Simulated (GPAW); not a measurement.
## How RbScS2 absorbs and reflects light

Wanted: where RbScS2 starts to absorb, how strongly, and its refractive index.

Method: DFT, PBE, plane-wave PAW (GPAW data sets), scalar-relativistic, RPA, optical limit, in GPAW 26.7.0.

### Step 1. Starting point

The structure is trigonal, space group R-3m (No. 166). The conventional cell has a = 3.830 Å, b = 3.830 Å, c = 22.656 Å, α = 90.00°, β = 90.00°, γ = 120.00°. Nearest to Rb lie 6 S at 3.25 Å. Sc has 6 S at 2.61 Å nearest. Nearest to S lie 3 Sc at 2.61 Å and 3 Rb at 3.25 Å. Farther neighbours and most contacts between anions are not listed.

### Step 2. Ground state

First the ground state: is it a metal or has it a gap?

This step: DFT, PBE, plane-wave PAW (GPAW data sets), scalar-relativistic, ground state (GPAW 26.7.0).

gs.py

```python
from ase import Atoms
from ase.dft.bandgap import bandgap
from gpaw import GPAW, PW, FermiDirac

atoms = Atoms(['Rb', 'Sc', 'S', 'S'],
              cell=[[1.914950000000, 1.105596898000, 7.552000000000],
                    [-1.914950000000, 1.105596898000, 7.552000000000],
                    [0.000000000000, -2.211193796000, 7.552000000000]],
              scaled_positions=[[0.000000000000, 0.000000000000, 0.000000000000],
                                [0.500000000000, 0.500000000000, 0.500000000000],
                                [0.771890000000, 0.771890000000, 0.771890000000],
                                [0.228110000000, 0.228110000000, 0.228110000000]],
              pbc=[True, True, True])
atoms.calc = GPAW(mode=PW(500), xc='PBE', kpts={'size': (7, 7, 7), 'gamma': True},
                  occupations=FermiDirac(0.05), maxiter=150, txt='gs.txt')
print('energy (eV)', atoms.get_potential_energy())
print('Fermi level (eV)', atoms.calc.get_fermi_level())
print('valence electrons', atoms.calc.get_number_of_electrons())
print('gap (eV)', bandgap(atoms.calc, output=None)[0])
print('direct gap (eV)', bandgap(atoms.calc, direct=True, output=None)[0])
atoms.calc.write('gs.gpw')
```

The run is started by

```console
OMP_NUM_THREADS=1 python gs.py
```

Numbers of over 12 decimals in the logs are rounded to 6 here.

Output:

```text
__  _  _
 | _ |_)|_||  |
 |__||  | ||/\| - 26.7.0

Versions:
  Python: 3.12.14
  ASE:    3.29.0
  Numpy:  2.5.5
  Scipy:  1.18.1
  Libxc:  7.0.0

Input parameters:
  mode=PW(ecut=500.0),
  kpts=MonkhorstPack(size=(7, 7, 7), gamma=True),
  maxiter=150,
  occupations=Occupations(name='fermi-dirac', width=0.05, fixmagmom=False),
  xc=XC(name='PBE')

Diagonalizing LCAO Hamiltonian
Converting LCAO to pw mode

       S

       Sc

       S

       Rb

Atoms  # Å, Bohr magnetons
|   | symbol |         x |        y |         z |    initial magnetic moments |
| 0 |     Rb |  0.000000 | 0.000000 |  0.000000 | ( 0.0000,  0.0000,  0.0000) |
| 1 |     Sc |  0.000000 | 0.000000 | 11.328000 | ( 0.0000,  0.0000,  0.0000) |
| 2 |      S | -0.000000 | 0.000000 | 17.487940 | ( 0.0000,  0.0000,  0.0000) |
| 3 |      S | -0.000000 | 0.000000 |  5.168060 | ( 0.0000,  0.0000,  0.0000) |

Unit cell  # Å
| periodic |         x |         y |        z |  lengths |    angles |
|      yes |  1.914950 |  1.105597 | 7.552000 | 7.869059 | 28.168909 |
|      yes | -1.914950 |  1.105597 | 7.552000 | 7.869059 | 28.168909 |
|      yes |  0.000000 | -2.211194 | 7.552000 | 7.869059 | 28.168909 |

Number of symmetries: 12
Symmetry operations  # r_c * U_cc + t_c -> r_c
|    | kind |            matrix            |
|  0 |  E   |  1, 0, 0,  0, 1, 0,  0, 0, 1 |
|  1 |  σ   |  1, 0, 0,  0, 0, 1,  0, 1, 0 |
|  2 |  σ   |  0, 1, 0,  1, 0, 0,  0, 0, 1 |
|  3 |  C3  |  0, 1, 0,  0, 0, 1,  1, 0, 0 |
|  4 |  C3  |  0, 0, 1,  1, 0, 0,  0, 1, 0 |
|  5 |  σ   |  0, 0, 1,  0, 1, 0,  1, 0, 0 |
|  6 |  C2  |  0, 0,-1,  0,-1, 0, -1, 0, 0 |
|  7 |  S6  |  0, 0,-1, -1, 0, 0,  0,-1, 0 |
|  8 |  S6  |  0,-1, 0,  0, 0,-1, -1, 0, 0 |
|  9 |  C2  |  0,-1, 0, -1, 0, 0,  0, 0,-1 |
| 10 |  C2  | -1, 0, 0,  0, 0,-1,  0,-1, 0 |
| 11 |  i   | -1, 0, 0,  0,-1, 0,  0, 0,-1 |

BZ-sampling:
  Number of BZ points: 343
  Number of IBZ points: 44

  Monkhorst-Pack size: [7, 7, 7]
  Monkhorst-Pack shift: [0, 0, 0]

K-points  # in reciprocal-cell coordinates
|     |                                coordinates |     weight |
|   0 | (  0.00000000,   0.00000000,   0.00000000) | 0.00291545 |
|   1 | (  0.14285714,   0.00000000,  -0.14285714) | 0.01749271 |
|   2 | (  0.14285714,   0.00000000,   0.00000000) | 0.01749271 |
|   3 | (  0.14285714,   0.14285714,  -0.14285714) | 0.01749271 |
|   4 | (  0.14285714,   0.14285714,   0.00000000) | 0.01749271 |
|   5 | (  0.14285714,   0.14285714,   0.14285714) | 0.00583090 |
|   6 | (  0.28571429,  -0.14285714,  -0.14285714) | 0.01749271 |
|   7 | (  0.28571429,   0.00000000,  -0.28571429) | 0.01749271 |
|   8 | (  0.28571429,   0.00000000,  -0.14285714) | 0.03498542 |
|   9 | (  0.28571429,   0.00000000,   0.00000000) | 0.01749271 |
| ... |                                            |            |
|  43 | (  0.42857143,   0.42857143,   0.42857143) | 0.00583090 |

Plane wave coefficients: 2452
Cutoff: 500.0 eV

Spin-components: 1 (collinear spins)
Bands:           24
Projectors:      21
Spin-degeneracy: 2
Datatype:        complex128

Parallelization:
  kpt:    1
  domain: 1
  band:   1

Density:
  Valence electrons: 32.0
  Components: 1
  Grid points: [42 42 42]
  Charge: 0.0  # |e|

Potential:
  Grid points: [42 42 42]

species:
  Rb:
    name:    Rubidium
    id:
    Z:       37.0
    valence: 9
    core:    28
    charge:  0.0  # [|e|]
    compensation charges:
      type: gauss
      rc: 0.38  # [Å]
      lmax: 2
    cutoffs:
      filter: 2.43  # [Å]
      core: 1.99  # [Å]
    projectors
    | kind |    occ | energy [eV] | rcut [Å] |
    |   4s |  2.000 |     -31.879 |    1.376 |
    |   5s |  1.000 |      -2.231 |    1.376 |
    |   4p |  6.000 |     -15.966 |    1.270 |
    |    p |        |      11.245 |    1.270 |
    |    d |        |       0.000 |    1.217 |

    Using partial waves for Rb as LCAO basis

  Sc:
    name:    Scandium
    id:
    Z:       21.0
    valence: 11
    core:    10
    charge:  0.0  # [|e|]
    compensation charges:
      type: gauss
      rc: 0.39  # [Å]
      lmax: 2
    cutoffs:
      filter: 2.14  # [Å]
      core: 1.08  # [Å]
    projectors
    | kind |    occ | energy [eV] | rcut [Å] |
    |   3s |  2.000 |     -55.031 |    1.228 |
    |   4s |  2.000 |      -4.183 |    1.228 |
    |   3p |  6.000 |     -33.625 |    1.281 |
    |   4p |  0.000 |      -1.467 |    1.281 |
    |   3d |  1.000 |      -3.233 |    1.196 |
    |    d |        |      23.979 |    1.196 |

    Using partial waves for Sc as LCAO basis

  S:
    name:    Sulfur
    id:
    Z:       16.0
    valence: 6
    core:    10
    charge:  0.0  # [|e|]
    compensation charges:
      type: gauss
      rc: 0.24  # [Å]
      lmax: 2
    cutoffs:
      filter: 1.77  # [Å]
      core: 1.66  # [Å]
    projectors
    | kind |    occ | energy [eV] | rcut [Å] |
    |   3s |  2.000 |     -17.254 |    0.974 |
    |   3p |  4.000 |      -7.008 |    0.979 |
    |    s |        |       9.957 |    0.974 |
    |    p |        |      20.203 |    0.979 |
    |    d |        |       0.000 |    0.900 |

    Using partial waves for S as LCAO basis

Reference energy: -123607.475339  # eV

eigensolver:
  PPCG
  Converge bands: occupied
  niter=2

density mixing:
  MSR1-Mixer
  Pratt-step length: 0.05
  Maximum mixing coefficient: 0.75
  Old densities: 10
  SVD Regularization: 0.005
  Good broyden scale: 1.0
  Trust region scale: 1.0
  Backstep threshold: 4.0
  History deletion threshold: 6.0
  Fourier metric: weight=20.0, sigma=0.015

occupation numbers:
  Fermi-Dirac:
    width: 0.0500  # eV

poisson solver:
  ecut: 4000.0  # eV

xc functional:
  name: PBE with 2 nearest neighbor stencil

convergence criteria:
- Maximum [total energy] change in last 3 cyles: 0.0005 eV / valence electron
- Maximum integral of absolute [dens]ity change: 0.0001 electrons / valence electron
- Maximum integral of absolute [eigenst]ate change: 4e-08 eV^2 / valence electron
maximum number of iterations: 150

SCF iterations
|iter     |      energy | eigst |  dens |
|iter:   1||  -21.637551 | +0.03 |       |
|iter:   2||  -21.397888 | -1.39 | -1.09 |
|iter:   3||  -20.652755 | -0.91 | -1.14 |
|iter:   4||  -20.661069 | -1.93 | -1.65 |
|iter:   5||  -20.669181 | -2.40 | -1.97 |
|iter:   6||  -20.668759c| -3.55 | -2.59 |
|iter:   7||  -20.668677c| -4.53 | -2.95 |
|iter:   8||  -20.668690c| -5.27 | -3.45 |
|iter:   9||  -20.668691c| -6.53 | -4.02c|
|iter:  10||  -20.668692c| -7.67c| -4.69c|

Converged in 10 steps
SCF loop duration: 164.989 s (16.499 s/step)
Energy contributions relative to reference atoms: (reference = -123607.475339)

Energy contributions:
  Kinetic:          21.015513
  Coulomb:         -21.494159
  Zero:              0.193228
  External:          0.000000
  Xc:              -20.383274
  Entropy:          -0.000000
  Spinorbit:         0.000000
  ----------------------------
  Free energy:     -20.668692
  Extrapolated:    -20.668692

dipole moment: (-0.000000, -0.000000, -86.728441)  # |e|*Ang

Fermi level: 5.408
Eigenvalues  # (at kpt = [0.000, 0.000, 0.000])
| band index |      eig [eV] | occ [0-2] |
|          0 |       -44.497 |     2.000 |
|        ... |               |           |
|          8 |        -5.578 |     2.000 |
|          9 |        -5.141 |     2.000 |
|         10 |         1.177 |     2.000 |
|         11 |         2.790 |     2.000 |
|         12 |         2.790 |     2.000 |
|         13 |         4.186 |     2.000 |
|         14 |         4.530 |     2.000 |
|         15 |         4.530 |     2.000 |
|         16 |         7.015 |     0.000 |
|         17 |         7.015 |     0.000 |
|         18 |         7.109 |     0.000 |
|         19 |         8.131 |     0.000 |
|         20 |         8.909 |     0.000 |
|         21 |         8.909 |     0.000 |
|         22 |        10.193 |     0.000 |
|         23 |        10.619 |     0.000 |

Gap: 1.779 eV
Transition (v -> c):
  (s=0, k=0, n=15, [0.00, 0.00, 0.00]) -> (s=0, k=39, n=16, [0.43, 0.43, -0.14])
Direct/indirect transitions are different
Direct gap: 2.485 eV
Transition at: (s=0, k=0, n=15, [0.00, 0.00, 0.00])

--- standard output ---
energy (eV) -20.668692
Fermi level (eV) 5.408055
valence electrons 32.0
gap (eV) 1.778811
direct gap (eV) 2.485385
```

The job ended after 2.9 min (1 thread of Arm Neoverse V1, shared host; peak memory 0.31 GiB).

This step gave:

- energy: -20.67 eV
- Fermi energy: 5.408 eV
- gap on the k-mesh: 1.779 eV
- direct gap on the mesh: 2.485 eV
- electrons: 32

There is a gap, 1.78 eV on this mesh (points off the mesh can give less), so no carriers' term is needed.

### Step 3. Ground state

The cell differs from the one that the last finished run ended in (a 7.869 → 7.708 Å, b 7.869 → 7.708 Å, c 7.869 → 7.708 Å).

Edit gs.py of step 2 so:

```diff
@@ -5,5 +5,5 @@
 atoms = Atoms(['Rb', 'Sc', 'S', 'S'],
-              cell=[[1.914950000000, 1.105596898000, 7.552000000000],
-                    [-1.914950000000, 1.105596898000, 7.552000000000],
-                    [0.000000000000, -2.211193796000, 7.552000000000]],
+              cell=[[1.875858418900, 1.083027363100, 7.397834293000],
+                    [-1.875858418900, 1.083027363100, 7.397834293000],
+                    [0.000000000000, -2.166054726200, 7.397834293000]],
               scaled_positions=[[0.000000000000, 0.000000000000, 0.000000000000],
```

The run is started by

```console
OMP_NUM_THREADS=1 python gs.py
```

Output:

```text
__  _  _
 | _ |_)|_||  |
 |__||  | ||/\| - 26.7.0

Versions:
  Python: 3.12.14
  ASE:    3.29.0
  Numpy:  2.5.5
  Scipy:  1.18.1
  Libxc:  7.0.0

Input parameters:
  mode=PW(ecut=500.0),
  kpts=MonkhorstPack(size=(7, 7, 7), gamma=True),
  maxiter=150,
  occupations=Occupations(name='fermi-dirac', width=0.05, fixmagmom=False),
  xc=XC(name='PBE')

Diagonalizing LCAO Hamiltonian
Converting LCAO to pw mode

       S

       Sc

       S

       Rb

Atoms  # Å, Bohr magnetons
|   | symbol |         x |        y |         z |    initial magnetic moments |
| 0 |     Rb |  0.000000 | 0.000000 |  0.000000 | ( 0.0000,  0.0000,  0.0000) |
| 1 |     Sc |  0.000000 | 0.000000 | 11.096751 | ( 0.0000,  0.0000,  0.0000) |
| 2 |      S |  0.000000 | 0.000000 | 17.130943 | ( 0.0000,  0.0000,  0.0000) |
| 3 |      S | -0.000000 | 0.000000 |  5.062560 | ( 0.0000,  0.0000,  0.0000) |

Unit cell  # Å
| periodic |         x |         y |        z |  lengths |    angles |
|      yes |  1.875858 |  1.083027 | 7.397834 | 7.708420 | 28.168909 |
|      yes | -1.875858 |  1.083027 | 7.397834 | 7.708420 | 28.168909 |
|      yes |  0.000000 | -2.166055 | 7.397834 | 7.708420 | 28.168909 |

Number of symmetries: 12
Symmetry operations  # r_c * U_cc + t_c -> r_c
|    | kind |            matrix            |
|  0 |  E   |  1, 0, 0,  0, 1, 0,  0, 0, 1 |
|  1 |  σ   |  1, 0, 0,  0, 0, 1,  0, 1, 0 |
|  2 |  σ   |  0, 1, 0,  1, 0, 0,  0, 0, 1 |
|  3 |  C3  |  0, 1, 0,  0, 0, 1,  1, 0, 0 |
|  4 |  C3  |  0, 0, 1,  1, 0, 0,  0, 1, 0 |
|  5 |  σ   |  0, 0, 1,  0, 1, 0,  1, 0, 0 |
|  6 |  C2  |  0, 0,-1,  0,-1, 0, -1, 0, 0 |
|  7 |  S6  |  0, 0,-1, -1, 0, 0,  0,-1, 0 |
|  8 |  S6  |  0,-1, 0,  0, 0,-1, -1, 0, 0 |
|  9 |  C2  |  0,-1, 0, -1, 0, 0,  0, 0,-1 |
| 10 |  C2  | -1, 0, 0,  0, 0,-1,  0,-1, 0 |
| 11 |  i   | -1, 0, 0,  0,-1, 0,  0, 0,-1 |

BZ-sampling:
  Number of BZ points: 343
  Number of IBZ points: 44

  Monkhorst-Pack size: [7, 7, 7]
  Monkhorst-Pack shift: [0, 0, 0]

K-points  # in reciprocal-cell coordinates
|     |                                coordinates |     weight |
|   0 | (  0.00000000,   0.00000000,   0.00000000) | 0.00291545 |
|   1 | (  0.14285714,   0.00000000,  -0.14285714) | 0.01749271 |
|   2 | (  0.14285714,   0.00000000,   0.00000000) | 0.01749271 |
|   3 | (  0.14285714,   0.14285714,  -0.14285714) | 0.01749271 |
|   4 | (  0.14285714,   0.14285714,   0.00000000) | 0.01749271 |
|   5 | (  0.14285714,   0.14285714,   0.14285714) | 0.00583090 |
|   6 | (  0.28571429,  -0.14285714,  -0.14285714) | 0.01749271 |
|   7 | (  0.28571429,   0.00000000,  -0.28571429) | 0.01749271 |
|   8 | (  0.28571429,   0.00000000,  -0.14285714) | 0.03498542 |
|   9 | (  0.28571429,   0.00000000,   0.00000000) | 0.01749271 |
| ... |                                            |            |
|  43 | (  0.42857143,   0.42857143,   0.42857143) | 0.00583090 |

Plane wave coefficients: 2304
Cutoff: 500.0 eV

Spin-components: 1 (collinear spins)
Bands:           24
Projectors:      21
Spin-degeneracy: 2
Datatype:        complex128

Parallelization:
  kpt:    1
  domain: 1
  band:   1

Density:
  Valence electrons: 32.0
  Components: 1
  Grid points: [40 40 40]
  Charge: 0.0  # |e|

Potential:
  Grid points: [40 40 40]

species:
  Rb:
    name:    Rubidium
    id:
    Z:       37.0
    valence: 9
    core:    28
    charge:  0.0  # [|e|]
    compensation charges:
      type: gauss
      rc: 0.38  # [Å]
      lmax: 2
    cutoffs:
      filter: 2.43  # [Å]
      core: 1.99  # [Å]
    projectors
    | kind |    occ | energy [eV] | rcut [Å] |
    |   4s |  2.000 |     -31.879 |    1.376 |
    |   5s |  1.000 |      -2.231 |    1.376 |
    |   4p |  6.000 |     -15.966 |    1.270 |
    |    p |        |      11.245 |    1.270 |
    |    d |        |       0.000 |    1.217 |

    Using partial waves for Rb as LCAO basis

  Sc:
    name:    Scandium
    id:
    Z:       21.0
    valence: 11
    core:    10
    charge:  0.0  # [|e|]
    compensation charges:
      type: gauss
      rc: 0.39  # [Å]
      lmax: 2
    cutoffs:
      filter: 2.14  # [Å]
      core: 1.08  # [Å]
    projectors
    | kind |    occ | energy [eV] | rcut [Å] |
    |   3s |  2.000 |     -55.031 |    1.228 |
    |   4s |  2.000 |      -4.183 |    1.228 |
    |   3p |  6.000 |     -33.625 |    1.281 |
    |   4p |  0.000 |      -1.467 |    1.281 |
    |   3d |  1.000 |      -3.233 |    1.196 |
    |    d |        |      23.979 |    1.196 |

    Using partial waves for Sc as LCAO basis

  S:
    name:    Sulfur
    id:
    Z:       16.0
    valence: 6
    core:    10
    charge:  0.0  # [|e|]
    compensation charges:
      type: gauss
      rc: 0.24  # [Å]
      lmax: 2
    cutoffs:
      filter: 1.77  # [Å]
      core: 1.66  # [Å]
    projectors
    | kind |    occ | energy [eV] | rcut [Å] |
    |   3s |  2.000 |     -17.254 |    0.974 |
    |   3p |  4.000 |      -7.008 |    0.979 |
    |    s |        |       9.957 |    0.974 |
    |    p |        |      20.203 |    0.979 |
    |    d |        |       0.000 |    0.900 |

    Using partial waves for S as LCAO basis

Reference energy: -123607.475339  # eV

eigensolver:
  PPCG
  Converge bands: occupied
  niter=2

density mixing:
  MSR1-Mixer
  Pratt-step length: 0.05
  Maximum mixing coefficient: 0.75
  Old densities: 10
  SVD Regularization: 0.005
  Good broyden scale: 1.0
  Trust region scale: 1.0
  Backstep threshold: 4.0
  History deletion threshold: 6.0
  Fourier metric: weight=20.0, sigma=0.015

occupation numbers:
  Fermi-Dirac:
    width: 0.0500  # eV

poisson solver:
  ecut: 4000.0  # eV

xc functional:
  name: PBE with 2 nearest neighbor stencil

convergence criteria:
- Maximum [total energy] change in last 3 cyles: 0.0005 eV / valence electron
- Maximum integral of absolute [dens]ity change: 0.0001 electrons / valence electron
- Maximum integral of absolute [eigenst]ate change: 4e-08 eV^2 / valence electron
maximum number of iterations: 150

SCF iterations
|iter     |      energy | eigst |  dens |
|iter:   1||  -21.458894 | +0.07 |       |
|iter:   2||  -21.240814 | -1.34 | -1.10 |
|iter:   3||  -20.529679 | -0.94 | -1.15 |
|iter:   4||  -20.538582 | -1.75 | -1.66 |
|iter:   5||  -20.548480 | -2.60 | -1.99 |
|iter:   6||  -20.544592c| -3.16 | -2.32 |
|iter:   7||  -20.544665c| -4.28 | -2.94 |
|iter:   8||  -20.544678c| -5.12 | -3.49 |
|iter:   9||  -20.544679c| -6.33 | -4.09c|
|iter:  10||  -20.544679c| -7.31 | -4.77c|
|iter:  11||  -20.544679c| -8.43c| -5.46c|

Converged in 11 steps
SCF loop duration: 135.267 s (12.297 s/step)
Energy contributions relative to reference atoms: (reference = -123607.475339)

Energy contributions:
  Kinetic:          29.381990
  Coulomb:         -27.931897
  Zero:              0.167184
  External:          0.000000
  Xc:              -22.161957
  Entropy:          -0.000000
  Spinorbit:         0.000000
  ----------------------------
  Free energy:     -20.544679
  Extrapolated:    -20.544679

dipole moment: (-0.000000, -0.000000, -84.944298)  # |e|*Ang

Fermi level: 5.970
Eigenvalues  # (at kpt = [0.000, 0.000, 0.000])
| band index |      eig [eV] | occ [0-2] |
|          0 |       -43.684 |     2.000 |
|        ... |               |           |
|          8 |        -4.916 |     2.000 |
|          9 |        -4.471 |     2.000 |
|         10 |         1.542 |     2.000 |
|         11 |         3.223 |     2.000 |
|         12 |         3.223 |     2.000 |
|         13 |         4.778 |     2.000 |
|         14 |         5.130 |     2.000 |
|         15 |         5.130 |     2.000 |
|         16 |         7.656 |     0.000 |
|         17 |         7.656 |     0.000 |
|         18 |         7.734 |     0.000 |
|         19 |         8.974 |     0.000 |
|         20 |         9.683 |     0.000 |
|         21 |         9.683 |     0.000 |
|         22 |        10.866 |     0.000 |
|         23 |        11.453 |     0.000 |

Gap: 1.701 eV
Transition (v -> c):
  (s=0, k=0, n=15, [0.00, 0.00, 0.00]) -> (s=0, k=39, n=16, [0.43, 0.43, -0.14])
Direct/indirect transitions are different
Direct gap: 2.526 eV
Transition at: (s=0, k=0, n=15, [0.00, 0.00, 0.00])

--- standard output ---
energy (eV) -20.544679
Fermi level (eV) 5.969586
valence electrons 32.0
gap (eV) 1.700974
direct gap (eV) 2.525754
```

Wall time 2.4 min (1 thread); peak memory 0.29 GiB.

Read-outs, printed or worked out from the files:

```
energy                 : -20.54 eV
Fermi energy           : 5.970 eV
gap on the k-mesh      : 1.701 eV
direct gap on the mesh : 2.526 eV
```

There is a gap, 1.70 eV on this mesh (points off the mesh can give less), so no carriers' term is needed.

[end of part 1 of 2]

[Machine, clock and banner lines and Python warnings are left out of the logs.]

[Logs are printed without paths, hosts, clocks, repeated set-up lines and the standing remarks that a program may print on its own settings, such as how far it seeks lower states.]

[Hosts, paths, dates, database ids (printed as entryN), source tags and the programs' standing remarks are cut or masked in the printed files.]
